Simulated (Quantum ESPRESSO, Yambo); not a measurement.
# CsI (Pm-3m): Bethe-Salpeter spectra with Yambo, part 2 of 2

Aim: the absorption spectrum of CsI (Pm-3m) with electron-hole interaction, and what each part of the kernel does.

Quantum ESPRESSO 7.5 and Yambo 5.3.0; PBE and many-body steps on it, plane waves. Known limits of the many-body steps: not at the basis limit; no spin-orbit coupling; bindings not settled in the k mesh.

So far. Step 13 (Empty states on the mesh, 6×6×6 mesh, 52 bands): On this mesh the gap is 3.887 eV. Step 15 (k mesh (6×6×6)): The lowest state lies at 5.245 eV, 0.505 eV under the direct gap.

## Step 15: k mesh (6×6×6) (continued)

The ε₂ has structure finer than the step of the table below, so its rows give means over 0.2 eV, whole bins alone (the curve runs from 0 to 9 eV). Peaks (eV: height): BSE 5.25: 5.75, 5.70: 7.98, 6.35: 6.97, 7.25: 6.14, 8.40: 4.56; no electron-hole interaction 7.85: 8.93, 8.40: 4.58, 8.95: 5.66.

Field along x; broadening 0.1 eV; transition window only. Limits: finite bands, cutoff and mesh; no spin-orbit coupling; exciton not shown settled in the k mesh. ε₂ against photon energy; means over each step:

```
photon energy (eV)     BSE  no electron-hole interaction
               0.2  0.0138                       0.00937
               0.4  0.0147                       0.00988
               0.6  0.0158                        0.0104
               0.8  0.0169                        0.0110
               1.0  0.0182                        0.0117
               1.2  0.0197                        0.0124
               1.4  0.0213                        0.0132
               1.6  0.0232                        0.0141
               1.8  0.0254                        0.0150
               2.0  0.0278                        0.0161
               2.2  0.0307                        0.0173
               2.4  0.0341                        0.0186
               2.6  0.0381                        0.0201
               2.8  0.0428                        0.0218
               3.0  0.0487                        0.0237
               3.2  0.0559                        0.0259
               3.4  0.0650                        0.0284
               3.6  0.0767                        0.0314
               3.8  0.0925                        0.0349
               4.0   0.114                        0.0390
               4.2   0.146                        0.0441
               4.4   0.197                        0.0503
               4.6   0.288                        0.0582
               4.8   0.489                        0.0686
               5.0    1.18                        0.0830
               5.2    4.30                         0.105
               5.4    4.84                         0.147
               5.6    5.78                         0.294
               5.8    5.23                         0.502
               6.0    4.05                         0.540
               6.2    4.92                          1.13
               6.4    5.97                          1.73
               6.6    3.99                          1.98
               6.8    3.15                          2.51
               7.0    3.31                          3.89
               7.2    5.37                          4.85
               7.4    4.09                          5.69
               7.6    2.84                          5.89
               7.8    3.11                          8.14
               8.0    3.38                          6.21
               8.2    3.95                          3.74
               8.4    4.25                          4.49
               8.6    3.29                          3.45
               8.8    2.94                          4.68
```

The window of bands is narrower than in the first exciton run, so this row is not like for like with it.

The program warns that the window of bands cuts a degenerate level, which breaks the symmetry of states and spectrum.

## Step 16: The runs together

| run | mesh | transitions | broadening (eV) | direct gap (eV) | lowest state (eV) | binding (eV) | mesh cell's term (eV) | tallest peak (eV) | height |
| --- | --- | --- | --- | --- | --- | --- | --- | --- | --- |
| excitons | 4×4×4 | 1728 | 0.1 | 5.750 | 5.061 | 0.689 | 0.721 | 5.80 | 9.48 |
| levels from G0W0 | 4×4×4 | 1344 | 0.1 | 5.750 | 5.073 | 0.676 | 0.721 | 6.00 | 8.89 |
| triplet (no exchange term) | 4×4×4 | 1344 | 0.1 | 5.750 | 5.012 | 0.738 | 0.721 | - | - |
| beyond Tamm-Dancoff | 4×4×4 | 1344 | 0.1 | 5.750 | 5.061 | 0.689 | 0.721 | 5.80 | 9.18 |
| finite momentum (q 2) | 4×4×4 | 1152 | 0.1 | - | 5.129 | - | - | 7.60 | 6.67 |
| finite momentum (q 3) | 4×4×4 | 1152 | 0.1 | - | 5.194 | - | - | 8.80 | 4.23 |
| RPA with local fields (no direct term) | 4×4×4 | 1728 | 0.1 | 5.750 | - | - | - | 7.50 | 5.35 |
| k mesh (6×6×6) | 6×6×6 | 3888 | 0.1 | 5.750 | 5.245 | 0.505 | 0.489 | 5.70 | 7.98 |

## Step 17: Results

```yaml
excitons: lowest state 5.061 eV (not settled in the k mesh)
levels_from_g0w0: lowest state 5.073 eV (not settled in the k mesh)
triplet_no_exchange_term: lowest state 5.012 eV (not settled in the k mesh)
beyond_tamm_dancoff: lowest state 5.061 eV (not settled in the k mesh)
finite_momentum_q_2: lowest state 5.129 eV (not settled in the k mesh)
finite_momentum_q_3: lowest state 5.194 eV (not settled in the k mesh)
rpa_with_local_fields_no_direct_term: tallest peak 7.5 eV
k_mesh_6x6x6: lowest state 5.245 eV (not settled in the k mesh)
```

**Reading.** On the 4×4×4 mesh the lowest exciton lies at 5.061 eV, 0.689 eV below the direct gap; one cell of the mesh carries a screened Coulomb term of 0.72 eV, so this binding is not shown settled. Levels from G0W0, against «excitons (4×4×4)»: the lowest state moves by +0.012 eV (keys changed: BSEBands, BEnSteps, BEnRange, KfnQP_E and the band window). Triplet (no exchange term), against «excitons (4×4×4)»: the lowest state moves by −0.050 eV (keys changed: BSEBands, BSENGexx, BEnSteps, BEnRange and the band window). Triplets are dark. Beyond Tamm-Dancoff, against «excitons (4×4×4)»: the lowest state stays within 0.01 eV (keys changed: BSEBands, BSEmod, BEnSteps, BEnRange and the band window). Finite momentum (q 2), against «excitons (4×4×4)»: the lowest state moves by +0.067 eV (keys changed: BSEBands, BSEQptR, BEnSteps, BEnRange and the band window). Finite momentum (q 3), against «excitons (4×4×4)»: the lowest state moves by +0.133 eV (keys changed: BSEBands, BSEQptR, BEnSteps, BEnRange and the band window). RPA with local fields (no direct term), against «excitons (4×4×4)»: the tallest peak goes from 5.80 eV to 7.50 eV (keys changed: BSKmod, BSSmod and BSHayTrs). k mesh (6×6×6), against «excitons (4×4×4)»: the lowest state moves by +0.183 eV (keys changed: BndsRnXs, NGsBlkXs, BSEBands, BSENGBlk, BEnSteps, BEnRange, the mesh and the band window). A rigid shift treats all transitions alike. In the G0W0 table the openings from the upper filled bands to the empty bands at the same k run from +1.78 to +2.57 eV (median +2.11), where the shift is +1.78 eV, so peaks stand off by such differences. Lines within a few meV of each other can be one level split by numerical noise, or distinct levels. Screening is static and electronic alone, and only transitions inside the band window count. The many-body steps are scalar-relativistic: spin-orbit coupling is not in them.

[Paths, hosts, dates, memory and timing lines, banners, echoed tables and standing remarks are left out of the program output.]

[Logs are printed without paths, hosts, clocks, repeated set-up lines and the standing remarks that a program may print on its own settings, such as how far it seeks lower states.]

[Runs of the session that timed out or met a known fault of the program may be left out.]

[Hosts, paths, dates, database ids (printed as entryN), source tags and the programs' standing remarks are cut or masked in the printed files.]
